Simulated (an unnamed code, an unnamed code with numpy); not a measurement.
# ThSeO: photoexcited carriers and the lattice, part 2 of 2

Wanted: the softening of ThSeO under strong photoexcitation.

unnamed code; DFT LDA, scalar-relativistic, plane waves, PAW.

So far. Step 3 (Ground state, excited electrons 0 e/cell): At this level the gap is 0.73 eV on the k-mesh of the self-consistent run, which can miss the band edges.

### Step 4. Phonons, excited electrons 0 e/cell

The force constants come from forces on displaced atoms.

input.yaml reads:

```yaml
crystal:
  lattice:
    - [4.038, 0.0, 0.0]
    - [0.0, 4.038, 0.0]
    - [0.0, 0.0, 7.03]
  atoms:
    - { symbol: Th, position: [0.0, 0.5, 0.1853393602] }
    - { symbol: Th, position: [0.5, 0.0, 0.8146606398] }
    - { symbol: Se, position: [0.0, 0.5, 0.6384934243] }
    - { symbol: Se, position: [0.5, 0.0, 0.3615065757] }
    - { symbol: O, position: [0.0, 0.0, 0.0] }
    - { symbol: O, position: [0.5, 0.5, 0.0] }
kpoints:
  mp_grid: { grid: [8, 8, 6] }
hamiltonian:
  xc: lda
scf:
  occupations: { method: fermi_dirac, width: 0.026 }
  n_extra_bands: 12
output:
  eigenvalues: true
phonons:
  method: fd
  supercell: [1, 1, 1]
```

Command:

```console
$ dft run input.yaml --threads 4 --pin off --max-ram 9216MiB --backend cpu --events-out ev --progress --plain --runs-dir out
```

Numbers of over 12 decimals in the logs are rounded to 6 here.

Output:

```text
[...]
Crystal: 6 atoms, lattice volume = 114.627 Å³
Basis set: ecut = 420 eV, 2255 PW (Γ)
Bands: 46, of which v1, the nominal top of the filled ones, is band 34 counted from 1 (33 counted from 0)
Symmetry: 16 space group operations
k-points: 60 of 384
[...]
SCF iter   1: F=—  HF=-37634.769134 eV  |F-HF|=—  |Δ(HF+E_count)|=         —  Δρ=1.11e-2  dr2=1.17e-1  ethr=1.77e-3  ⟨swp⟩=5.7  Hψ=10389  notcnv=0  defer=3
[...]
SCF iter   9: F=-37634.747507 eV  HF=-37634.747507 eV  |F-HF|=0.00e0  |Δ(HF+E_count)|=  9.46e-11  Δρ=2.07e-7  dr2=4.92e-11  ethr=1.00e-12  ⟨swp⟩=8.8  Hψ=12488  notcnv=0
SCF 1 converged in 9 iterations: F = -37634.747507 eV  dr2 = 4.92e-11
[...]
Symmetry: 1 space group operations
k-points: 196 of 384 (time reversal used)
[...]
SCF iter   8: F=-37634.747484 eV  HF=-37634.747484 eV  |F-HF|=7.28e-12  |Δ(HF+E_count)|=  7.28e-12  Δρ=2.17e-8  dr2=4.31e-13  ethr=1.00e-12  ⟨swp⟩=5.3  Hψ=32860  notcnv=0
SCF 2 converged in 8 iterations: F = -37634.747484 eV  dr2 = 4.31e-13
[...]
Symmetry: 2 space group operations
k-points: 114 of 384 (time reversal used)
[...]
SCF iter   8: F=-37634.747479 eV  HF=-37634.747479 eV  |F-HF|=7.28e-12  |Δ(HF+E_count)|=    0.00e0  Δρ=2.13e-8  dr2=4.45e-13  ethr=1.00e-12  ⟨swp⟩=5.7  Hψ=20438  notcnv=0
SCF 3 converged in 8 iterations: F = -37634.747479 eV  dr2 = 4.45e-13
[...]
SCF iter   4: F=-37634.747479 eV  HF=-37634.747479 eV  |F-HF|=0.00e0  |Δ(HF+E_count)|=  2.91e-11  Δρ=5.41e-8  dr2=4.07e-12  ethr=1.00e-12  ⟨swp⟩=5.0  Hψ=22618  notcnv=0
SCF 4 converged in 4 iterations: F = -37634.747479 eV  dr2 = 4.07e-12
[...]
SCF iter   8: F=-37634.747491 eV  HF=-37634.747491 eV  |F-HF|=1.46e-11  |Δ(HF+E_count)|=  2.18e-11  Δρ=2.43e-8  dr2=7.22e-13  ethr=1.00e-12  ⟨swp⟩=6.0  Hψ=20903  notcnv=0
SCF 5 converged in 8 iterations: F = -37634.747491 eV  dr2 = 7.22e-13
[...]
SCF iter   4: F=-37634.747491 eV  HF=-37634.747491 eV  |F-HF|=0.00e0  |Δ(HF+E_count)|=  1.46e-11  Δρ=6.72e-8  dr2=5.45e-12  ethr=1.00e-12  ⟨swp⟩=6.0  Hψ=21227  notcnv=0
SCF 6 converged in 4 iterations: F = -37634.747491 eV  dr2 = 5.45e-12
SCF converged after 9 iterations
Free energy (F): -37634.747507 eV
[...]
Internal energy: -37634.747507 eV  (E = F + TS)
E sigma→0 (E₀):  -37634.747507 eV
Fermi energy:    13.394538 eV
[...]
--- Forces (eV/Å), atoms counted from 1 ---
  atom   1  Th     0.00000000     0.00000000    -0.00002862
  atom   2  Th     0.00000000     0.00000000     0.00002862
  atom   3  Se     0.00000000     0.00000000     0.00006264
  atom   4  Se     0.00000000     0.00000000    -0.00006264
  atom   5  O      0.00000000     0.00000000    -0.00000000
  atom   6  O      0.00000000     0.00000000     0.00000000
  max |Σ_I F_I| component: 8.33e-17 eV/Å
--- Band table (eV; the first three rows and the last of 60) ---
  k-point 0: bands = [... 30 lower, 11.0511, 12.7711, 13.0232, 13.0232, 13.7495, 14.8843, 15.2587, 15.6123, ... 8 higher]
  k-point 1: bands = [... 30 lower, 11.1385, 12.4973, 12.9196, 12.9196, 13.8261, 14.8128, 15.2607, 15.6556, ... 8 higher]
  k-point 2: bands = [... 30 lower, 11.3395, 11.9168, 12.6860, 12.6860, 14.0349, 14.6129, 15.2647, 15.7378, ... 8 higher]
  k-point 59: bands = [... 30 lower, 11.4675, 11.4675, 11.6880, 11.6880, 15.4250, 15.4250, 15.6100, 15.6100, ... 8 higher]
--- Phonons: 5 displaced members + reference (amplitude 0.0025 Å, Σ member SCF iterations 32) ---
  symmetry images taken by strict's conditions (phonons.symmetry_images: auto; settled by no image being taken that strict refuses)
  ASR residual: 7.540e-4 → 0.000e0 eV/Å²; symmetrization residual: 2.262e-4 eV/Å²
  largest component of a force at the reference: 6.3e-5 eV/Å
  ASR residual per site (eV/Å²): 5.37e-5 5.37e-5 8.08e-5 8.08e-5 7.54e-4 7.54e-4
  Γ frequencies (cm⁻¹): 0.00 0.00 0.00 87.92 87.92 115.84 115.84 131.24 139.00 139.00 139.97 172.48 273.08 273.08 334.38 404.11 404.11 431.36
  density of states and harmonic sums: on the 15×15×9 q-mesh, interpolated from the force constants of a 1×1×1 supercell (no non-analytic term)
  largest difference from the sums on the solved wave vectors: F 5.93e-1 eV, S 8.50e-4 and C_V 2.57e-4 eV/K
  zero-point energy: 0.214121 eV/cell   skipped modes (ω ≤ 0): 10, of them read as no rigid motion or as one in doubt: 7 (1.580e-2 modes/cell left out, lowest -27.54 cm⁻¹)   left out of the sums: 9.60e-4 of the cell's modes: C_V's classical limit lies that fraction below 3 k_B per atom; for a crystal, a wire or a layer, F and S can be off by more, and a phonons.interpolated_qmesh denser along its periods is the remedy for the sampling
```

It took 58 s on 4 threads of Intel Xeon Platinum 8223CL at 3.00GHz (Skylake/Cascade Lake), shared host; peak memory 1.1 GiB.

Numbers from this step:

| Property | Result |
| --- | --- |
| point group | 4/mmm |

### Step 5. Self-consistent run, excited carriers

input.yaml: that of step 4 with these lines changed.

```diff
@@ -17,8 +17,8 @@
 scf:
-  occupations: { method: fermi_dirac, width: 0.026 }
+  occupations: { method: fermi_dirac, width: 0.026, conduction_electrons: 0.06 }
   n_extra_bands: 12
 output:
+  forces: true
+  stress: true
   eigenvalues: true
-phonons:
-  method: fd
-  supercell: [1, 1, 1]
+  populations: true
```

Output:

```text
[...]
Crystal: 6 atoms, lattice volume = 114.627 Å³
Basis set: ecut = 420 eV, 2255 PW (Γ)
Bands: 47, of which v1, the nominal top of the filled ones, is band 34 counted from 1 (33 counted from 0)
Symmetry: 16 space group operations
[...]
k-points: 60 of 384
[...]
k-point 2: bands = [... 30 lower, 11.3241, 11.8997, 12.6699, 12.6699, 14.0475, 14.6286, 15.2796, 15.7487, ... 9 higher]
  k-point 59: bands = [... 30 lower, 11.4536, 11.4536, 11.6746, 11.6746, 15.4442, 15.4442, 15.6266, 15.6266, ... 9 higher]
--- Löwdin populations: 6 sites ---
  site symbol       q [e]
     0     Th     11.2381
     1     Th     11.2381
     2     Se     16.2430
     3     Se     16.2430
     4      O      6.4529
     5      O      6.4529
  spilling = 0.001940 (of n_electrons = 68.000000)
[key lines of the parts left out:]
SCF converged after 10 iterations
Free energy (F): -37634.679089 eV
Fermi energy:    13.449903 (holes 12.748431, electrons 14.151375) eV
P = ⅓ Tr σ = -5.8917 GPa (-58.917 kbar)
```

Elapsed: 6.4 s, on 4 threads; peak memory 0.63 GiB; 23 s of CPU time.

### Step 6. Phonons, excited electrons 0.06 e/cell

input.yaml: that of step 5 with these lines changed.

```diff
@@ -20,5 +20,5 @@
 output:
-  forces: true
-  stress: true
   eigenvalues: true
-  populations: true
+phonons:
+  method: fd
+  supercell: [1, 1, 1]
```

Output:

```text
[...]
Crystal: 6 atoms, lattice volume = 114.627 Å³
Basis set: ecut = 420 eV, 2255 PW (Γ)
Bands: 47, of which v1, the nominal top of the filled ones, is band 34 counted from 1 (33 counted from 0)
Symmetry: 16 space group operations
k-points: 60 of 384
[...]
SCF iter   1: F=—  HF=-37635.462300 eV  |F-HF|=—  |Δ(HF+E_count)|=         —  Δρ=5.51e-2  dr2=3.63e0  ethr=3.10e-3  ⟨swp⟩=5.7  Hψ=9337  notcnv=0  defer=1
[...]
k-point 2: bands = [... 30 lower, 11.3241, 11.8998, 12.6699, 12.6699, 14.0475, 14.6286, 15.2796, 15.7487, ... 9 higher]
  k-point 59: bands = [... 30 lower, 11.4536, 11.4536, 11.6746, 11.6746, 15.4442, 15.4442, 15.6266, 15.6266, ... 9 higher]
[...]
ASR residual: 6.694e-4 → 0.000e0 eV/Å²; symmetrization residual: 2.319e-4 eV/Å²
  largest component of a force at the reference: 3.4e-2 eV/Å
  ASR residual per site (eV/Å²): 9.11e-5 9.11e-5 7.87e-5 7.87e-5 6.69e-4 6.69e-4
[...]
[key lines of the parts left out:]
SCF converged after 13 iterations
Free energy (F): -37634.679089 eV
Fermi energy:    13.449896 (holes 12.748438, electrons 14.151355) eV
```

Elapsed: 67 s, on 4 threads; peak memory 1.1 GiB; 4.3 min of CPU time.

### Step 7. Self-consistent run, excited carriers

input.yaml, the sections that differ from step 6:

```yaml
scf:
  occupations: { method: fermi_dirac, width: 0.026, conduction_electrons: 0.24 }
  n_extra_bands: 12
output:
  forces: true
  stress: true
  eigenvalues: true
  populations: true
# crystal, kpoints, hamiltonian: as in step 6
# phonons: removed
```

Output:

```text
[...]
Crystal: 6 atoms, lattice volume = 114.627 Å³
Basis set: ecut = 420 eV, 2255 PW (Γ)
Bands: 47, of which v1, the nominal top of the filled ones, is band 34 counted from 1 (33 counted from 0)
Symmetry: 16 space group operations
[...]
k-points: 60 of 384
[...]
k-point 2: bands = [... 30 lower, 11.2802, 11.8471, 12.6248, 12.6248, 14.0897, 14.6832, 15.3391, 15.7910, ... 9 higher]
  k-point 59: bands = [... 30 lower, 11.4127, 11.4127, 11.6372, 11.6372, 15.5177, 15.5177, 15.6909, 15.6909, ... 9 higher]
--- Löwdin populations: 6 sites ---
  site symbol       q [e]
     0     Th     11.2672
     1     Th     11.2672
     2     Se     16.2115
     3     Se     16.2115
     4      O      6.4522
     5      O      6.4522
  spilling = 0.002030 (of n_electrons = 68.000000)
[key lines of the parts left out:]
SCF converged after 10 iterations
Free energy (F): -37634.362767 eV
Fermi energy:    13.598566 (holes 12.561621, electrons 14.635511) eV
P = ⅓ Tr σ = -6.1006 GPa (-61.006 kbar)
```

It took 5.7 s on 4 threads; peak memory 0.64 GiB.

The largest force, 0.12 eV/Å, shows that the atoms would still move at this level, mesh and basis.

### Step 8. Phonons, excited electrons 0.24 e/cell

input.yaml: that of step 7 with these lines changed.

```diff
@@ -20,5 +20,5 @@
 output:
-  forces: true
-  stress: true
   eigenvalues: true
-  populations: true
+phonons:
+  method: fd
+  supercell: [1, 1, 1]
```

Output:

```text
[...]
Crystal: 6 atoms, lattice volume = 114.627 Å³
Basis set: ecut = 420 eV, 2255 PW (Γ)
Bands: 47, of which v1, the nominal top of the filled ones, is band 34 counted from 1 (33 counted from 0)
Symmetry: 16 space group operations
k-points: 60 of 384
[...]
SCF iter   1: F=—  HF=-37635.243294 eV  |F-HF|=—  |Δ(HF+E_count)|=         —  Δρ=5.63e-2  dr2=3.98e0  ethr=3.10e-3  ⟨swp⟩=5.7  Hψ=9337  notcnv=0  defer=1
[...]
k-point 2: bands = [... 30 lower, 11.2802, 11.8471, 12.6248, 12.6248, 14.0897, 14.6832, 15.3391, 15.7910, ... 9 higher]
  k-point 59: bands = [... 30 lower, 11.4127, 11.4127, 11.6372, 11.6372, 15.5177, 15.5177, 15.6910, 15.6910, ... 9 higher]
[...]
ASR residual: 6.479e-4 → 0.000e0 eV/Å²; symmetrization residual: 2.417e-4 eV/Å²
  largest component of a force at the reference: 1.2e-1 eV/Å
  ASR residual per site (eV/Å²): 7.36e-5 7.36e-5 4.23e-5 4.23e-5 6.48e-4 6.48e-4
[...]
[key lines of the parts left out:]
SCF converged after 12 iterations
Free energy (F): -37634.362767 eV
Fermi energy:    13.598562 (holes 12.561625, electrons 14.635499) eV
```

Elapsed: 60 s, on 4 threads; peak memory 1.1 GiB; 3.9 min of CPU time.

### Step 9. The series

This step: DFT LDA, scalar-relativistic, plane waves, PAW (unnamed code with numpy post-processing).

At the cell of the ground state; adiabatic phonons, no LO-TO term. Series, by row:

```tsv
x electrons a cell held in the conduction bands (e/cell)	carriers (cm^-3)	pressure change (GPa)	gap between the band sets (eV)	Fermi level - valence top (eV)	largest force component (eV/Å)	highest Γ mode (cm⁻¹)	lowest optical Γ mode (cm⁻¹)	lowest mode off Γ (cm⁻¹)
0	0	0	0.7263	-	1.00e-4	431.4	87.9	-
0.06	5.23e20	-0.154	0.7554	-	0.0345	418	88	-
0.24	2.09e21	-0.363	0.8426	-	0.1154	406.2	87.6	-
```

Table of frequency by x electrons a cell held in the conduction bands:

```tsv
x electrons a cell held in the conduction bands (e/cell)	highest Γ mode (cm⁻¹)	lowest optical Γ mode (cm⁻¹)
0.0000	431	87.9
0.0600	418	88
0.2400	406	87.6
```

### Step 10. Results

* x electrons a cell held in the conduction bands (e/cell), first and last: 0 and 0.24
* carriers (cm^-3), first and last: 0 and 2.09e21
* pressure change (GPa), first and last: 0 and -0.363
* gap between the band sets (eV), first and last: 0.7263 and 0.8426
* largest force component (eV/Å), first and last: 1.00e-4 and 0.1154
* highest Γ mode (cm⁻¹), first and last: 431.4 and 406.2
* lowest optical Γ mode (cm⁻¹), first and last: 87.9 and 87.6

In words: With 0.24 excited electrons a cell the highest zone-centre frequency falls by 5.8 %. The highest zone-centre frequency goes from 431 to 406 cm⁻¹ at the last point. At the last point the carriers lower the mean pressure on the clamped cell by 0.4 GPa. Frequencies are ranked by size, not followed by pattern, so where modes cross a single mode can soften far more than these figures show. In the members of the series only the zone centre was solved for the phonons. The ions stay at their ground-state places. The gap column is the Kohn–Sham value and leaves out the change in screened exchange among the carriers. Electrons and holes keep separate Fermi levels, as after a light pulse and before recombination. Spin–orbit coupling is left out, which can shift and split bands of the heavier elements.

[Launcher and loader lines and one remark on files are left out of these logs.]

[Logs are printed without paths, hosts, clocks, repeated set-up lines and the standing remarks that a program may print on its own settings, such as how far it seeks lower states.]

[Hosts, paths, dates, database ids (printed as entryN), source tags and the programs' standing remarks are cut or masked in the printed files.]
